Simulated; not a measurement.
**V_La in LiLaO2 (P2_1/c), charge 0**

How does the lattice of LiLaO2 (P2_1/c) respond to V_La at charge 0, and which states lie at the filling edge? The model is a cell of 64 host atoms with 1 La taken out.

Program: an electronic-structure code. Level of theory: plane-wave PAW DFT, PBEsol; relaxation and single points of a defect supercell. Results are calculated unless marked as measured.

## Step 1: Set-up

The cell holds 63 atoms: 16 Li, 15 La and 32 O. Cell: a = 10.981 Å, b = 9.563 Å, c = 10.981 Å, α = 111.2°, β = 111.8°, γ = 111.1°. It derives from LiLaO2 (space group P2_1/c). Nearest the centre at fractional (0.313, 0.498, 0.614): O60 at 2.41 Å, O48 at 2.45 Å, O45 at 2.46 Å, O33 at 2.48 Å, O56 at 2.50 Å, O39 at 2.53 Å, O40 at 2.54 Å, Li7 at 2.75 Å.

Known beforehand: the electronic dielectric constant, (4.50, 4.58, 4.51), and the static one, principal values (19.87, 20.07, 24.42), from a response run on this crystal (DFPT, PBEsol) at that run's own cell.

The cell's shortest repeat is 9.6 Å.

Spin is on, and the cell's moment is fixed at 3 μB.

## Step 2: Geometry, PBEsol

Each atom starts 0.05 Å or so off its site in a random direction. Forces are taken at one point at (¼, ¼, ¼). The moment is locked at 3 μB to get this spin state; other moments, where tried, are runs of their own.

Input file q0_M3.relax/input.yaml:

```yaml
crystal:
  lattice:
    - [-7.10172383, 6.15869257, 5.67639954]
    - [4.55785073, -6.15869257, 5.72242795]
    - [7.10172383, 6.15869257, -5.67639954]
  atoms:
    - { symbol: Li, position: [0.33570452, 0.3238903, 0.34722589] }
    - { symbol: Li, position: [0.33570452, 0.8238903, 0.84722589] }
    - { symbol: Li, position: [0.83570452, 0.3238903, 0.84722589] }
    - { symbol: Li, position: [0.83570452, 0.8238903, 0.34722589] }
    - { symbol: Li, position: [0.02333559, 0.4261097, 0.26181421] }
    - { symbol: Li, position: [0.02333559, 0.9261097, 0.76181421] }
    - { symbol: Li, position: [0.52333559, 0.4261097, 0.76181421] }
    - { symbol: Li, position: [0.52333559, 0.9261097, 0.26181421] }
    - { symbol: Li, position: [0.16429548, 0.1761097, 0.65277411] }
    - { symbol: Li, position: [0.16429548, 0.6761097, 0.15277411] }
    - { symbol: Li, position: [0.66429548, 0.1761097, 0.15277411] }
    - { symbol: Li, position: [0.66429548, 0.6761097, 0.65277411] }
    - { symbol: Li, position: [0.47666441, 0.0738903, 0.73818579] }
    - { symbol: Li, position: [0.47666441, 0.5738903, 0.23818579] }
    - { symbol: Li, position: [0.97666441, 0.0738903, 0.23818579] }
    - { symbol: Li, position: [0.97666441, 0.5738903, 0.73818579] }
    - { symbol: La, position: [0.31346854, 0.49787746, 0.61403179] }
    - { symbol: La, position: [0.31346854, 0.99787746, 0.11403179] }
    - { symbol: La, position: [0.81346854, 0.49787746, 0.11403179] }
    - { symbol: La, position: [0.81346854, 0.99787746, 0.61403179] }
    - { symbol: La, position: [0.11615433, 0.25212254, 0.06559107] }
    - { symbol: La, position: [0.11615433, 0.75212254, 0.56559107] }
    - { symbol: La, position: [0.61615433, 0.25212254, 0.56559107] }
    - { symbol: La, position: [0.61615433, 0.75212254, 0.06559107] }
    - { symbol: La, position: [0.18653146, 0.00212254, 0.38596821] }
    - { symbol: La, position: [0.18653146, 0.50212254, 0.88596821] }
    - { symbol: La, position: [0.68653146, 0.00212254, 0.88596821] }
    - { symbol: La, position: [0.68653146, 0.50212254, 0.38596821] }
    - { symbol: La, position: [0.38384567, 0.24787746, 0.93440893] }
    - { symbol: La, position: [0.38384567, 0.74787746, 0.43440893] }
    - { symbol: La, position: [0.88384567, 0.24787746, 0.43440893] }
    - { symbol: La, position: [0.88384567, 0.74787746, 0.93440893] }
    - { symbol: O, position: [0.12729314, 0.05250471, 0.16469353] }
    - { symbol: O, position: [0.12729314, 0.55250471, 0.66469353] }
    - { symbol: O, position: [0.62729314, 0.05250471, 0.66469353] }
    - { symbol: O, position: [0.62729314, 0.55250471, 0.16469353] }
    - { symbol: O, position: [0.11218881, 0.19749529, 0.82478842] }
    - { symbol: O, position: [0.11218881, 0.69749529, 0.32478842] }
    - { symbol: O, position: [0.61218881, 0.19749529, 0.32478842] }
    - { symbol: O, position: [0.61218881, 0.69749529, 0.82478842] }
    - { symbol: O, position: [0.37270686, 0.44749529, 0.83530647] }
    - { symbol: O, position: [0.37270686, 0.94749529, 0.33530647] }
    - { symbol: O, position: [0.87270686, 0.44749529, 0.33530647] }
    - { symbol: O, position: [0.87270686, 0.94749529, 0.83530647] }
    - { symbol: O, position: [0.38781119, 0.30250471, 0.17521158] }
    - { symbol: O, position: [0.38781119, 0.80250471, 0.67521158] }
    - { symbol: O, position: [0.88781119, 0.30250471, 0.67521158] }
    - { symbol: O, position: [0.88781119, 0.80250471, 0.17521158] }
    - { symbol: O, position: [0.08328271, 0.18499896, 0.47130777] }
    - { symbol: O, position: [0.08328271, 0.68499896, 0.97130777] }
    - { symbol: O, position: [0.58328271, 0.18499896, 0.97130777] }
    - { symbol: O, position: [0.58328271, 0.68499896, 0.47130777] }
    - { symbol: O, position: [0.28630881, 0.06500104, 0.64828375] }
    - { symbol: O, position: [0.28630881, 0.56500104, 0.14828375] }
    - { symbol: O, position: [0.78630881, 0.06500104, 0.14828375] }
    - { symbol: O, position: [0.78630881, 0.56500104, 0.64828375] }
    - { symbol: O, position: [0.41671729, 0.31500104, 0.52869223] }
    - { symbol: O, position: [0.41671729, 0.81500104, 0.02869223] }
    - { symbol: O, position: [0.91671729, 0.31500104, 0.02869223] }
    - { symbol: O, position: [0.91671729, 0.81500104, 0.52869223] }
    - { symbol: O, position: [0.21369119, 0.43499896, 0.35171625] }
    - { symbol: O, position: [0.21369119, 0.93499896, 0.85171625] }
    - { symbol: O, position: [0.71369119, 0.43499896, 0.85171625] }
    - { symbol: O, position: [0.71369119, 0.93499896, 0.35171625] }
  supercell: [1, 1, 1]
  defects: [{ vacancy: 16 }]
basis:
  ecutwfc: 420
  xc_grid: 2
hamiltonian:
  xc: pbesol
kpoints:
  mp_grid: { grid: [1, 1, 1], shift: [0.25, 0.25, 0.25] }
magnetization:
  spin_polarized: true
  initial_magnetization: 3
  spin_locking: { lock_magnetization: hard }
scf:
  occupations: { method: fixed }
  max_iter: 80
output:
  forces: true
  charged_corrections:
    epsilon: [4.5, 4.58, 4.51]
    static_epsilon: [[20.94, 0.0, 1.74], [0.0, 19.87, 0.0], [1.74, 0.0, 23.55]]
relax:
  f_tol: 0.02
  max_steps: 80
  random_displacement: { amplitude: 0.05, seed: 2575 }
checkpoint:
  write: "../q0_M3.relax.run"
  compress: false
  write_wavefunctions: true
  write_every: 100000
```

Launch:

```bash
$ dft run input.yaml --threads 4 --pin off --max-ram 14131MiB --backend cpu --events-out ev --progress --plain --runs-dir out
```

Numbers of over 12 decimals in the logs are rounded to 6 here.

What it wrote:

```text
[... repeated set-up lines and file paths are left out, and long positions are rounded to six places ...]
Engine: dft, aarch64-unknown-linux-gnu
Pseudopotentials: kind: paw
Pseudopotential: Li, paw, valence charge 3, recommended cutoff 420 eV (normal), Li.paw
Pseudopotential: La, paw, valence charge 11, recommended cutoff 420 eV (normal), La.paw
Pseudopotential: O, paw, valence charge 6, recommended cutoff 420 eV (normal), O.paw
Functional definition: PBEsol
  exchange = pbesol_x
  correlation = pbesol_c
Crystal: 63 atoms, lattice volume = 819.245 Å³
Basis set: ecut = 420 eV, 16015 PW (Γ), exchange–correlation on 150×128×150 points (8 copies of the dense FFT grid, shifted against one another)
Bands: 267, of which v1, the nominal top of the filled ones, is band 203 counted from 1 (202 counted from 0)
Symmetry: 1 space group operations
k-points: 1
Non-local potential: Li, projectors of the file, l = 0: 3, l = 1: 2, l = 2: 1
Non-local potential: La, projectors of the file, l = 0: 3, l = 1: 2, l = 2: 2, l = 3: 3
Non-local potential: O, projectors of the file, l = 0: 2, l = 1: 2, l = 2: 1
PAW form: soft (Blöchl's): semilocal exchange-correlation on the pseudo side does not see the compensation charge
PAW frozen core: La, regenerated for the run's functional, and the local potential with it (the file was generated under x = pbe(κ = 0.804, μ = 0.219515), c = pbe(β = 0.066725))
PAW frozen core: O, regenerated for the run's functional, and the local potential with it (the file was generated under x = pbe(κ = 0.804, μ = 0.219515), c = pbe(β = 0.066725))
PAW one-centre angular grid: Li, 110 points (default); XC on 64 Gauss nodes
PAW one-centre angular grid: La, 590 points (default); XC on 64 Gauss nodes
PAW one-centre angular grid: O, 110 points (default); XC on 64 Gauss nodes
Initial density: superposition of atomic densities (chi_scale 0.1, normalization cell, long waves kept (reshape's long-wave potential 0.30 eV rms))
Starting moments: Σ|m| = 3 μB on 63 of 63 sites
Initial wavefunctions: pseudopotential atomic-orbital guess
Functional: x = pbesol(κ = 0.804, μ = 0.123457), c = pbesol(β = 0.046)
SCF iter   1: F=—  HF=-113714.424463 eV  |F-HF|=—  |Δ(HF+E_count)|=         —  Δρ=4.95e-2 (↑3.70e-2 ↓4.95e-2)  dr2=8.67e1  dr2_m=1.08e0  M=3.000 μB ∫|m|=3.085 μB  β_m=0.30  ethr=3.10e-3  ⟨swp⟩=5.0  Hψ=1812  notcnv=0  defer=94
preconditioner: auto → Resta (q_TF=auto, 2.426 Å⁻¹)  ε∞=6.1  [insulator: Δε(μ)=0.180 eV  Ē_g=10.667 eV  n_scr=190 (ndim 8)  ℏωp=24.0 eV  f_vac=0.001  ε∞_Penn≈6.1]
spin=Collinear: Resta preconditioning applied to the charge; magnetization (m = ρ↑ − ρ↓) channel mixes plain (no charge-response kernel on spin).
SCF iter   2: F=—  HF=-113703.548389 eV  |F-HF|=—  |Δ(HF+E_count)|=    1.09e1  Δρ=2.44e-2 (↑1.65e-2 ↓2.44e-2)  dr2=1.63e1  dr2_m=9.41e-1  M=3.000 μB ∫|m|=3.119 μB  β_m=0.34  ethr=3.10e-3  ⟨swp⟩=4.5  Hψ=921  notcnv=0  defer=118
SCF iter   3: F=—  HF=-113703.160649 eV  |F-HF|=—  |Δ(HF+E_count)|=   3.88e-1  Δρ=3.29e-2 (↑1.22e-2 ↓3.29e-2)  dr2=2.21e1  dr2_m=1.63e0  M=3.000 μB ∫|m|=3.220 μB  β_m=0.33  ethr=3.10e-3  ⟨swp⟩=3.5  Hψ=861  notcnv=0  defer=121
SCF iter   4: F=—  HF=-113702.305933 eV  |F-HF|=—  |Δ(HF+E_count)|=   8.55e-1  Δρ=2.07e-2 (↑9.37e-3 ↓2.07e-2)  dr2=9.72e0  dr2_m=5.90e-1  M=3.000 μB ∫|m|=3.189 μB  β_m=0.34  ethr=3.10e-3  ⟨swp⟩=2.5  Hψ=601  notcnv=0  defer=121
SCF iter   5: F=—  HF=-113702.259690 eV  |F-HF|=—  |Δ(HF+E_count)|=   4.62e-2  Δρ=3.15e-2 (↑6.59e-3 ↓3.15e-2)  dr2=1.76e1  dr2_m=1.41e0  M=3.000 μB ∫|m|=3.333 μB  β_m=0.25  ethr=2.40e-3  ⟨swp⟩=3.5  Hψ=795  notcnv=0  defer=121
SCF iter   6: F=—  HF=-113701.371167 eV  |F-HF|=—  |Δ(HF+E_count)|=   8.89e-1  Δρ=1.22e-2 (↑2.97e-3 ↓1.22e-2)  dr2=2.21e0  dr2_m=2.53e-1  M=3.000 μB ∫|m|=3.271 μB  β_m=0.29  ethr=2.40e-3  ⟨swp⟩=2.5  Hψ=554  notcnv=0  defer=121
SCF iter   7: F=—  HF=-113701.297450 eV  |F-HF|=—  |Δ(HF+E_count)|=   7.37e-2  Δρ=7.46e-3 (↑2.51e-3 ↓7.46e-3)  dr2=7.75e-1  dr2_m=9.36e-2  M=3.000 μB ∫|m|=3.284 μB  β_m=0.32  ethr=5.47e-4  ⟨swp⟩=1.5  Hψ=490  notcnv=0  defer=122
SCF iter   8: F=—  HF=-113701.292235 eV  |F-HF|=—  |Δ(HF+E_count)|=   5.21e-3  Δρ=5.48e-3 (↑1.64e-3 ↓5.48e-3)  dr2=3.75e-1  dr2_m=5.50e-2  M=3.000 μB ∫|m|=3.301 μB  β_m=0.45  ethr=1.91e-4  ⟨swp⟩=2.5  Hψ=423  notcnv=0  defer=125
SCF iter   9: F=—  HF=-113701.353642 eV  |F-HF|=—  |Δ(HF+E_count)|=   6.14e-2  Δρ=9.85e-3 (↑1.31e-3 ↓9.85e-3)  dr2=1.43e0  dr2_m=1.60e-1  M=3.000 μB ∫|m|=3.335 μB  β_m=0.28  ethr=9.27e-5  ⟨swp⟩=2.5  Hψ=604  notcnv=0  defer=124  recentre
SCF iter  10: F=—  HF=-113701.317567 eV  |F-HF|=—  |Δ(HF+E_count)|=   3.61e-2  Δρ=3.90e-3 (↑9.53e-4 ↓3.90e-3)  dr2=2.43e-1  dr2_m=2.45e-2  M=3.000 μB ∫|m|=3.316 μB  β_m=0.29  ethr=9.27e-5  ⟨swp⟩=3.0  Hψ=488  notcnv=0  defer=125
SCF iter  11: F=—  HF=-113701.318725 eV  |F-HF|=—  |Δ(HF+E_count)|=   1.16e-3  Δρ=1.97e-3 (↑5.80e-4 ↓1.97e-3)  dr2=5.02e-2  dr2_m=6.68e-3  M=3.000 μB ∫|m|=3.326 μB  β_m=0.35  ethr=6.01e-5  ⟨swp⟩=2.5  Hψ=423  notcnv=0  defer=125
SCF iter  12: F=—  HF=-113701.320348 eV  |F-HF|=—  |Δ(HF+E_count)|=   1.62e-3  Δρ=1.28e-3 (↑4.82e-4 ↓1.28e-3)  dr2=2.38e-2  dr2_m=2.73e-3  M=3.000 μB ∫|m|=3.328 μB  β_m=0.35  ethr=1.24e-5  ⟨swp⟩=2.0  Hψ=432  notcnv=0  defer=125
SCF iter  13: F=—  HF=-113701.321618 eV  |F-HF|=—  |Δ(HF+E_count)|=   1.27e-3  Δρ=9.76e-4 (↑2.77e-4 ↓9.76e-4)  dr2=1.38e-2  dr2_m=2.03e-3  M=3.000 μB ∫|m|=3.328 μB  β_m=0.37  ethr=5.87e-6  ⟨swp⟩=2.0  Hψ=441  notcnv=0  defer=125
SCF iter  14: F=—  HF=-113701.323517 eV  |F-HF|=—  |Δ(HF+E_count)|=   1.90e-3  Δρ=6.38e-4 (↑1.64e-4 ↓6.38e-4)  dr2=4.01e-3  dr2_m=6.96e-4  M=3.000 μB ∫|m|=3.327 μB  β_m=0.36  ethr=3.42e-6  ⟨swp⟩=2.0  Hψ=488  notcnv=0  defer=125
SCF iter  15: F=—  HF=-113701.324304 eV  |F-HF|=—  |Δ(HF+E_count)|=   7.87e-4  Δρ=4.13e-4 (↑1.03e-4 ↓4.13e-4)  dr2=1.72e-3  dr2_m=3.48e-4  M=3.000 μB ∫|m|=3.326 μB  β_m=0.47  ethr=9.89e-7  ⟨swp⟩=2.0  Hψ=720  notcnv=0  defer=125
SCF iter  16: F=—  HF=-113701.324718 eV  |F-HF|=—  |Δ(HF+E_count)|=   4.14e-4  Δρ=5.74e-4 (↑9.16e-5 ↓5.74e-4)  dr2=4.13e-3  dr2_m=5.44e-4  M=3.000 μB ∫|m|=3.324 μB  β_m=0.37  ethr=4.24e-7  ⟨swp⟩=2.0  Hψ=772  notcnv=0  defer=125  recentre
SCF iter  17: F=—  HF=-113701.324727 eV  |F-HF|=—  |Δ(HF+E_count)|=   9.56e-6  Δρ=4.00e-4 (↑7.26e-5 ↓4.00e-4)  dr2=2.35e-3  dr2_m=2.64e-4  M=3.000 μB ∫|m|=3.325 μB  β_m=0.29  ethr=4.24e-7  ⟨swp⟩=2.0  Hψ=504  notcnv=0  defer=125
SCF iter  18: F=—  HF=-113701.324861 eV  |F-HF|=—  |Δ(HF+E_count)|=   1.33e-4  Δρ=1.65e-4 (↑3.88e-5 ↓1.65e-4)  dr2=3.22e-4  dr2_m=6.52e-5  M=3.000 μB ∫|m|=3.324 μB  β_m=0.31  ethr=4.24e-7  ⟨swp⟩=2.0  Hψ=451  notcnv=0  defer=125
[...]
relax step  12: F+E_penalty+E_count = -113703.88002670 eV  Δ(F+E_penalty+E_count) = -5.620e-3 eV  max|allowed force component| = 2.381e-2 eV/Å  Δτ_max = 0.0710 Å  (16 SCF iters, accepted)
relax step  13: F+E_penalty+E_count = -113703.88040759 eV  Δ(F+E_penalty+E_count) = -3.809e-4 eV  max|allowed force component| = 3.348e-2 eV/Å  Δτ_max = 0.0710 Å  (16 SCF iters, accepted)
relax step  14: F+E_penalty+E_count = -113703.87923639 eV  Δ(F+E_penalty+E_count) = +1.171e-3 eV  max|allowed force component| = 4.925e-2 eV/Å  Δτ_max = 0.0430 Å  (14 SCF iters, rejected (line search))
SCF iter   1: F=—  HF=-113703.882987 eV  |F-HF|=—  |Δ(HF+E_count)|=         —  Δρ=1.32e-3 (↑2.75e-4 ↓1.32e-3)  dr2=2.49e-2  dr2_m=2.97e-3  M=3.000 μB ∫|m|=3.329 μB  β_m=0.30  ethr=5.39e-5  ⟨swp⟩=4.5  Hψ=797  notcnv=0  defer=125
SCF iter   2: F=—  HF=-113703.882799 eV  |F-HF|=—  |Δ(HF+E_count)|=   1.87e-4  Δρ=1.15e-3 (↑3.52e-4 ↓1.15e-3)  dr2=2.25e-2  dr2_m=1.57e-3  M=3.000 μB ∫|m|=3.329 μB  β_m=0.24  ethr=6.14e-6  ⟨swp⟩=2.0  Hψ=647  notcnv=0  defer=125
SCF iter   3: F=—  HF=-113703.881649 eV  |F-HF|=—  |Δ(HF+E_count)|=   1.15e-3  Δρ=4.30e-4 (↑1.92e-4 ↓4.30e-4)  dr2=2.24e-3  dr2_m=3.73e-4  M=3.000 μB ∫|m|=3.328 μB  β_m=0.32  ethr=5.56e-6  ⟨swp⟩=1.5  Hψ=423  notcnv=0  defer=119
SCF iter   4: F=—  HF=-113703.881566 eV  |F-HF|=—  |Δ(HF+E_count)|=   8.30e-5  Δρ=2.48e-4 (↑1.04e-4 ↓2.48e-4)  dr2=9.48e-4  dr2_m=1.07e-4  M=3.000 μB ∫|m|=3.328 μB  β_m=0.32  ethr=5.52e-7  ⟨swp⟩=1.5  Hψ=446  notcnv=0  defer=113
SCF iter   5: F=—  HF=-113703.881525 eV  |F-HF|=—  |Δ(HF+E_count)|=   4.11e-5  Δρ=1.88e-4 (↑4.73e-5 ↓1.88e-4)  dr2=5.69e-4  dr2_m=5.23e-5  M=3.000 μB ∫|m|=3.328 μB  β_m=0.26  ethr=2.34e-7  ⟨swp⟩=2.0  Hψ=651  notcnv=0  defer=113
SCF iter   6: F=—  HF=-113703.881493 eV  |F-HF|=—  |Δ(HF+E_count)|=   3.13e-5  Δρ=4.10e-5 (↑3.02e-5 ↓4.10e-5)  dr2=3.77e-5  dr2_m=1.90e-6  M=3.000 μB ∫|m|=3.328 μB  β_m=0.31  ethr=1.40e-7  ⟨swp⟩=1.5  Hψ=422  notcnv=0  defer=113
SCF iter   7: F=—  HF=-113703.881551 eV  |F-HF|=—  |Δ(HF+E_count)|=   5.73e-5  Δρ=3.17e-5 (↑2.00e-5 ↓3.17e-5)  dr2=1.98e-5  dr2_m=1.37e-6  M=3.000 μB ∫|m|=3.328 μB  β_m=0.39  ethr=9.31e-9  ⟨swp⟩=2.0  Hψ=485  notcnv=0  defer=113
SCF iter   8: F=—  HF=-113703.881551 eV  |F-HF|=—  |Δ(HF+E_count)|=   2.50e-7  Δρ=1.79e-5 (↑8.60e-6 ↓1.79e-5)  dr2=5.91e-6  dr2_m=3.74e-7  M=3.000 μB ∫|m|=3.328 μB  β_m=0.35  ethr=4.88e-9  ⟨swp⟩=2.5  Hψ=806  notcnv=0  defer=113
SCF iter   9: F=—  HF=-113703.881551 eV  |F-HF|=—  |Δ(HF+E_count)|=   3.86e-8  Δρ=6.39e-6 (↑4.37e-6 ↓6.39e-6)  dr2=6.02e-7  dr2_m=6.32e-8  M=3.000 μB ∫|m|=3.328 μB  β_m=0.46  ethr=1.46e-9  ⟨swp⟩=2.5  Hψ=647  notcnv=0  defer=113
SCF iter  10: F=—  HF=-113703.881551 eV  |F-HF|=—  |Δ(HF+E_count)|=   2.28e-7  Δρ=4.50e-6 (↑2.91e-6 ↓4.50e-6)  dr2=3.53e-7  dr2_m=2.55e-8  M=3.000 μB ∫|m|=3.328 μB  β_m=0.52  ethr=1.49e-10  ⟨swp⟩=2.0  Hψ=708  notcnv=0  defer=113
SCF iter  11: F=—  HF=-113703.881551 eV  |F-HF|=—  |Δ(HF+E_count)|=   1.36e-7  Δρ=3.29e-6 (↑1.50e-6 ↓3.29e-6)  dr2=2.04e-7  dr2_m=1.12e-8  M=3.000 μB ∫|m|=3.328 μB  β_m=0.43  ethr=8.71e-11  ⟨swp⟩=2.0  Hψ=708  notcnv=0  defer=113
SCF iter  12: F=—  HF=-113703.881551 eV  |F-HF|=—  |Δ(HF+E_count)|=   1.66e-9  Δρ=2.65e-6 (↑6.55e-7 ↓2.65e-6)  dr2=1.06e-7  dr2_m=1.10e-8  M=3.000 μB ∫|m|=3.328 μB  β_m=0.35  ethr=5.03e-11  ⟨swp⟩=2.0  Hψ=599  notcnv=0  defer=113
SCF iter  13: F=-113703.881551 eV  HF=-113703.881551 eV  |F-HF|=8.73e-10  |Δ(HF+E_count)|=   2.30e-9  Δρ=8.30e-7 (↑5.04e-7 ↓8.30e-7)  dr2=1.25e-8  dr2_m=8.63e-10  M=3.000 μB ∫|m|=3.328 μB  ethr=2.47e-11  ⟨swp⟩=3.0  Hψ=1178  notcnv=0
SCF 15 converged in 13 iterations: F = -113703.881551 eV  dr2 = 1.25e-8
relax step  15: F+E_penalty+E_count = -113703.88155126 eV  Δ(F+E_penalty+E_count) = -1.144e-3 eV  max|allowed force component| = 1.035e-2 eV/Å  Δτ_max = 0.0215 Å  (13 SCF iters, accepted)
NSCF: frozen V_eff on 1 k-points
the band table was solved once a step of the walk had ended and its energy, with any forces and stress, was formed, with the checks that follow a solve (2755 applications of the Hamiltonian). They found nothing against the state; [...]
SCF converged after 13 iterations
Stability checked in part: among states of this total moment the steps that led to this state did not find it unstable. No probe was made; neither looks for a lower state of another moment (fixed_total_moment; see scf.lower_state_search)
Magnetization: 3.0000 μB (204.0000 up, 201.0000 down)
Absolute magnetization: 3.3309 μB (∫|ρ↑−ρ↓|, with the PAW one-centre terms)
Spin contamination: 0.0062 ħ² per cell (⟨S²⟩ above its minimum at these occupations)
Per-site moments (μB) at R_I (Å): [(-7.635298303658661e-5, 0.750448), (-0.000800083, 0.794938), (-0.000570421, 0.777532), [... 60 left out ...]
Free energy (F): -113703.881551 eV
Harris-Foulkes:  -113703.881551 eV  (|F-HF|=8.73e-10)
Internal energy: -113703.881551 eV  (E = F + TS)
E sigma→0 (E₀):  -113703.881551 eV
Fermi energy:    7.848793 (↑ 7.796892, ↓ 7.848793) eV
--- Per-component energies (eV) ---
  E_band       = -1482.136555
  E_kinetic    = 8864.918565
  E_local      = -16914.880672  (includes V_loc(G=0)·N_el)
  E_nonlocal   = 2489.069999
  E_hartree    = 5929.234995
  E_xc         = -4613.140295
  E_vxc        = -5468.873719  (∫ρ·V_xc dr)
  E_paw        = -85124.328550  (= ΣΔE_a)
  E_vpaw       = -2310.917409  (= ΣTr[D̂ρ^β])
  E_aug_tail   = 0.077215  (compensation charges beyond the density's cutoff)
  E_ewald      = -24338.504663
  E_core_change = 3.671855  (= ΣΔE_core)
  E_smearing   = -0.000000  (= −TS)
  E_closure    = -0.000000  (closes the sum)
  Σ components = -113703.881551   (vs F -113703.881551, Δ=0.00e0)
--- Forces (eV/Å), atoms counted from 1 ---
  atom   1  Li    -0.00124877    -0.00039478     0.00219466
  atom   2  Li    -0.00119568     0.00035852    -0.00275252
  [... 4 atoms left out ...]
  atom   7  Li    -0.00192579    -0.00435018    -0.00254359
  [... 25 atoms left out ...]
  atom  33  O     -0.00056764     0.00275662    -0.00173676
  [... 5 atoms left out ...]
  atom  39  O      0.00259684     0.00093071     0.00122760
  atom  40  O      0.00058516     0.00144497     0.00130691
  [... 4 atoms left out ...]
  atom  45  O     -0.00310529    -0.00205733     0.00067030
  [... 2 atoms left out ...]
  atom  48  O     -0.00359476    -0.00324352    -0.00090073
  [... 7 atoms left out ...]
  atom  56  O     -0.00124823     0.00036055    -0.00431926
  [... 3 atoms left out ...]
  atom  60  O      0.00197466     0.00192192    -0.00374968
  [... 3 atoms left out ...]
  max |Σ_I F_I| component: 3.68e-5 eV/Å
--- Band table (eV) ---
  k-point 0 ↑: bands = ["-34.7061", "-34.6678", "-34.6053", "-34.5524", [... 259 left out ...] "13.4290", "13.4330", "13.4425", "13.4495"]
  k-point 0 ↓: bands = ["-34.7079", "-34.6684", "-34.6077", "-34.5551", [... 259 left out ...] "13.4337", "13.4384", "13.4474", "13.4546"]
--- Relaxed structure (15 steps of the walk, 13 accepted, 0 SCFs on fresh bases) ---
  F+E_penalty+E_count = -113703.88155126 eV   max|allowed force component| = 1.035e-2 eV/Å
  atoms:
    - { symbol: Li, position: [0.318238, 0.329625, 0.359950] }
    - { symbol: Li, position: [0.335312, 0.802032, 0.833656] }
    [... 4 atoms left out ...]
    - { symbol: Li, position: [0.444766, 0.455065, 0.712131] }
    [... 25 atoms left out ...]
    - { symbol: O, position: [0.110144, 0.566560, 0.672129] }
    [... 5 atoms left out ...]
    - { symbol: O, position: [0.628812, 0.706338, 0.836646] }
    - { symbol: O, position: [0.377055, 0.449936, 0.851138] }
    [... 4 atoms left out ...]
    - { symbol: O, position: [0.391002, 0.824867, 0.682432] }
    [... 2 atoms left out ...]
    - { symbol: O, position: [0.053916, 0.136182, 0.458743] }
    [... 7 atoms left out ...]
    - { symbol: O, position: [0.430041, 0.318926, 0.522789] }
    [... 3 atoms left out ...]
    - { symbol: O, position: [0.195158, 0.425723, 0.326913] }
    [... 3 atoms left out ...]
```

Wall time 7.6 min (4 threads of Arm Neoverse V1, shared host); peak memory 2.6 GiB; 30 min of CPU time.

(Continued in part 2 of 2.)

[Logs are printed without paths, hosts, clocks, repeated set-up lines and the standing remarks that a program may print on its own settings, such as how far it seeks lower states.]

[Hosts, paths, dates, database ids (printed as entryN), source tags and the programs' standing remarks are cut or masked in the printed files.]

[A defect's name tells the site on which it was built; relaxed atoms can leave that site.]

[For some hosts the program warned that the k-mesh of the response run may be too coarse for force constants and the static dielectric constant; such warnings are not shown here.]
